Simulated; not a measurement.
# EuZn2P2: parallel and opposed starts

A self-consistent run ends on one state, which hangs on the start. Several orders of EuZn2P2 are therefore started and their energies compared.

Program: an electronic-structure code. Level of theory: LDA with U = 6 eV on Eu f; plane-wave spin-polarised DFT, collinear, default PAW files, self-consistent single point. Results are calculated unless marked as measured.

Experimental background.

For EuZn2P2, trigonal CaAl2Si2-type (oriented single crystal grown from Sn flux, 2 K), “Superexchange Interaction in Insulating EuZn2P2” (2023, arxiv:2307.11924) gives, by SQUID magnetisation isotherm: moment (saturated moment per Eu) 6.8 μB [field-saturated moment (14-24 kOe), not the zero-field ordered moment].

Report form: the programs' logs are mostly left out.

**1. Set-up**

The structure is trigonal, space group P-3m1 (No. 164). The conventional cell has a = 4.064 Å, b = 4.064 Å, c = 6.911 Å, α = 90.00°, β = 90.00°, γ = 120.00°. Nearest to Eu lie 6 P at 3.00 Å. Zn has 4 P at 2.44 to 2.51 Å nearest. Nearest to P lie 4 Zn at 2.44 to 2.51 Å and 3 Eu at 3.00 Å. Farther neighbours are not listed.

**2. Run 1 (ferro +)**

The first start has every moment pointing the same way.

Contents of input.yaml:

```yaml
crystal:
  lattice:
    - [4.0641881185, 0.0, 0.0]
    - [-2.0320940593, 3.5196901564, 0.0]
    - [0.0, 0.0, 6.91072704]
  atoms:
    - { symbol: Eu, position: [0.0, 0.0, 0.0], spin: 7.0 }
    - { symbol: Zn, position: [0.66666667, 0.33333333, 0.36594143] }
    - { symbol: Zn, position: [0.33333333, 0.66666667, 0.63405857] }
    - { symbol: P, position: [0.66666667, 0.33333333, 0.72976618] }
    - { symbol: P, position: [0.33333333, 0.66666667, 0.27023382] }
magnetization:
  spin_polarized: true
kpoints:
  mp_grid: { grid: [12, 12, 6] }
hamiltonian:
  xc: lda
  hubbard:
    sites: [{ species: Eu, l: f, u_eff: 6.0 }]
    projectors: ortho-atomic
scf:
  occupations: { method: fermi_dirac, width: 0.1 }
  lower_state_search: "off"
checkpoint:
  write: ground.run
  compress: false
  write_wavefunctions: false
  write_every: 100000
```

On the command line:

```sh
$ dft run input.yaml --threads 4 --pin off --max-ram 8192MiB --backend cpu --events-out ev --progress --plain --runs-dir out
```

Wall time 19 s (4 threads of Arm Neoverse V1, shared host); peak memory 0.86 GiB; 69 s of CPU time.

Site moment by atom:

| atom | site moment (μB) |
| --- | --- |
| Eu1 | 6.86 |
| Zn2 | 0.00 |
| Zn3 | 0.00 |
| P4 | -0.02 |
| P5 | -0.02 |

The run ends ferromagnetic, with moments up to 6.86 μB.

**3. Start 2: antiferro q=(0,1/2,0) +−**

Wavevectors q are in fractions of the reciprocal vectors of the first cell as typed.

Now an order with opposed moments, at the same cutoff and smearing.

The cell is doubled to 10 atoms to hold this order.

input.yaml, the sections that differ from step 2:

```yaml
crystal:
  lattice:
    - [4.0641881185, 0.0, 0.0]
    - [-4.0641881186, 7.0393803128, 0.0]
    - [0.0, 0.0, 6.91072704]
  atoms:
    - { symbol: Eu, position: [0.0, 0.0, 0.0], spin: 7.0 }
    - { symbol: Eu, position: [0.0, 0.5, 0.0], spin: -7.0 }
    - { symbol: Zn, position: [0.66666667, 0.166666665, 0.36594143] }
    - { symbol: Zn, position: [0.66666667, 0.666666665, 0.36594143] }
    - { symbol: Zn, position: [0.33333333, 0.333333335, 0.63405857] }
    - { symbol: Zn, position: [0.33333333, 0.833333335, 0.63405857] }
    - { symbol: P, position: [0.66666667, 0.166666665, 0.72976618] }
    - { symbol: P, position: [0.66666667, 0.666666665, 0.72976618] }
    - { symbol: P, position: [0.33333333, 0.333333335, 0.27023382] }
    - { symbol: P, position: [0.33333333, 0.833333335, 0.27023382] }
kpoints:
  mp_grid: { grid: [12, 6, 6] }
# magnetization, hamiltonian, scf, checkpoint: as in step 2
```

Elapsed: 55 s, on 4 threads; peak memory 2.8 GiB.

Site moment by atom:

| atom | site moment (μB) |
| --- | --- |
| Eu1 | 6.86 |
| Eu2 | -6.86 |
| Zn3 | 0.00 |
| Zn4 | 0.00 |
| Zn5 | 0.00 |
| Zn6 | 0.00 |
| P7 | 0.00 |
| P8 | 0.00 |
| P9 | 0.00 |
| P10 | 0.00 |

The run ends antiferromagnetic, with moments up to 6.86 μB, 1.18 meV an atom above the first run in free energy.

**4. The states side by side**

Lowest of the starts tried; no proof of the ground state. Ranking, by row:

| typed order | final state | order kept | energy over the lowest (meV an atom) | energy (meV a magnetic atom) | largest moment (μB) | net moment (μB a cell) | atoms |
| --- | --- | --- | --- | --- | --- | --- | --- |
| ferro + | ferromagnetic | yes | 0 | 0 | 6.861 | 6.999 | 5 |
| antiferro q=(0,1/2,0) +- | antiferromagnetic | yes | 1.18 | 5.899 | 6.858 | 0 | 10 |

**5. What came out**

- lowest state found: ferromagnetic (typed ferro +)
- largest site moment in that state: 6.86 μB
- net moment a cell in that state: 7 μB
- next state: antiferromagnetic, 5.90 meV a magnetic atom higher

What this shows: Of the runs that finished, the ferromagnetic state from the start «ferro +» lies lowest, with moments up to 6.86 μB, 5.9 meV a magnetic atom below the next, an antiferromagnetic state. The moments on Eu change by no more than 1 % between the orders, so they keep their size.

Caveats: Only 2 distinct collinear end states were compared; further patterns, canted and longer-period orders are not in the ranking. Computed site moments are spin alone, and a bulk measurement is set against the net moment of the parallel state; measured ones hold the orbital part as well. The cell is a computed entry of a database, at its computed volume; whether it is the phase that this substance takes at low temperature was not checked, so the results belong to this structure alone. The program's own search for lower states was off in the run that this rests on. The 4f shell is half filled, so it carries no orbital moment to first order.

Calculation against experiment:

| quantity | measured | LDA with U = 6 eV on Eu f |
| --- | --- | --- |
| moment (net of the parallel state, a Eu) (μB) | 6.8 | 7.00 (+2.9 %) |

Measured values from arxiv:2307.11924 (2023).

**Verdict.** The moment is off by +2.9 %. No cell relaxation is part of this session.

[Logs and program files are shortened in this print: banners, set-up blocks, solver, clock and traceback lines can be left out without a mark of their own.]

[Logs are printed without paths, hosts, clocks, repeated set-up lines and the standing remarks that a program may print on its own settings, such as how far it seeks lower states.]

[Hosts, paths, dates, database ids (printed as entryN), source tags and the programs' standing remarks are cut or masked in the printed files.]

[Where a cell is said to come from a database of computed structures, the database is the Materials Project.]
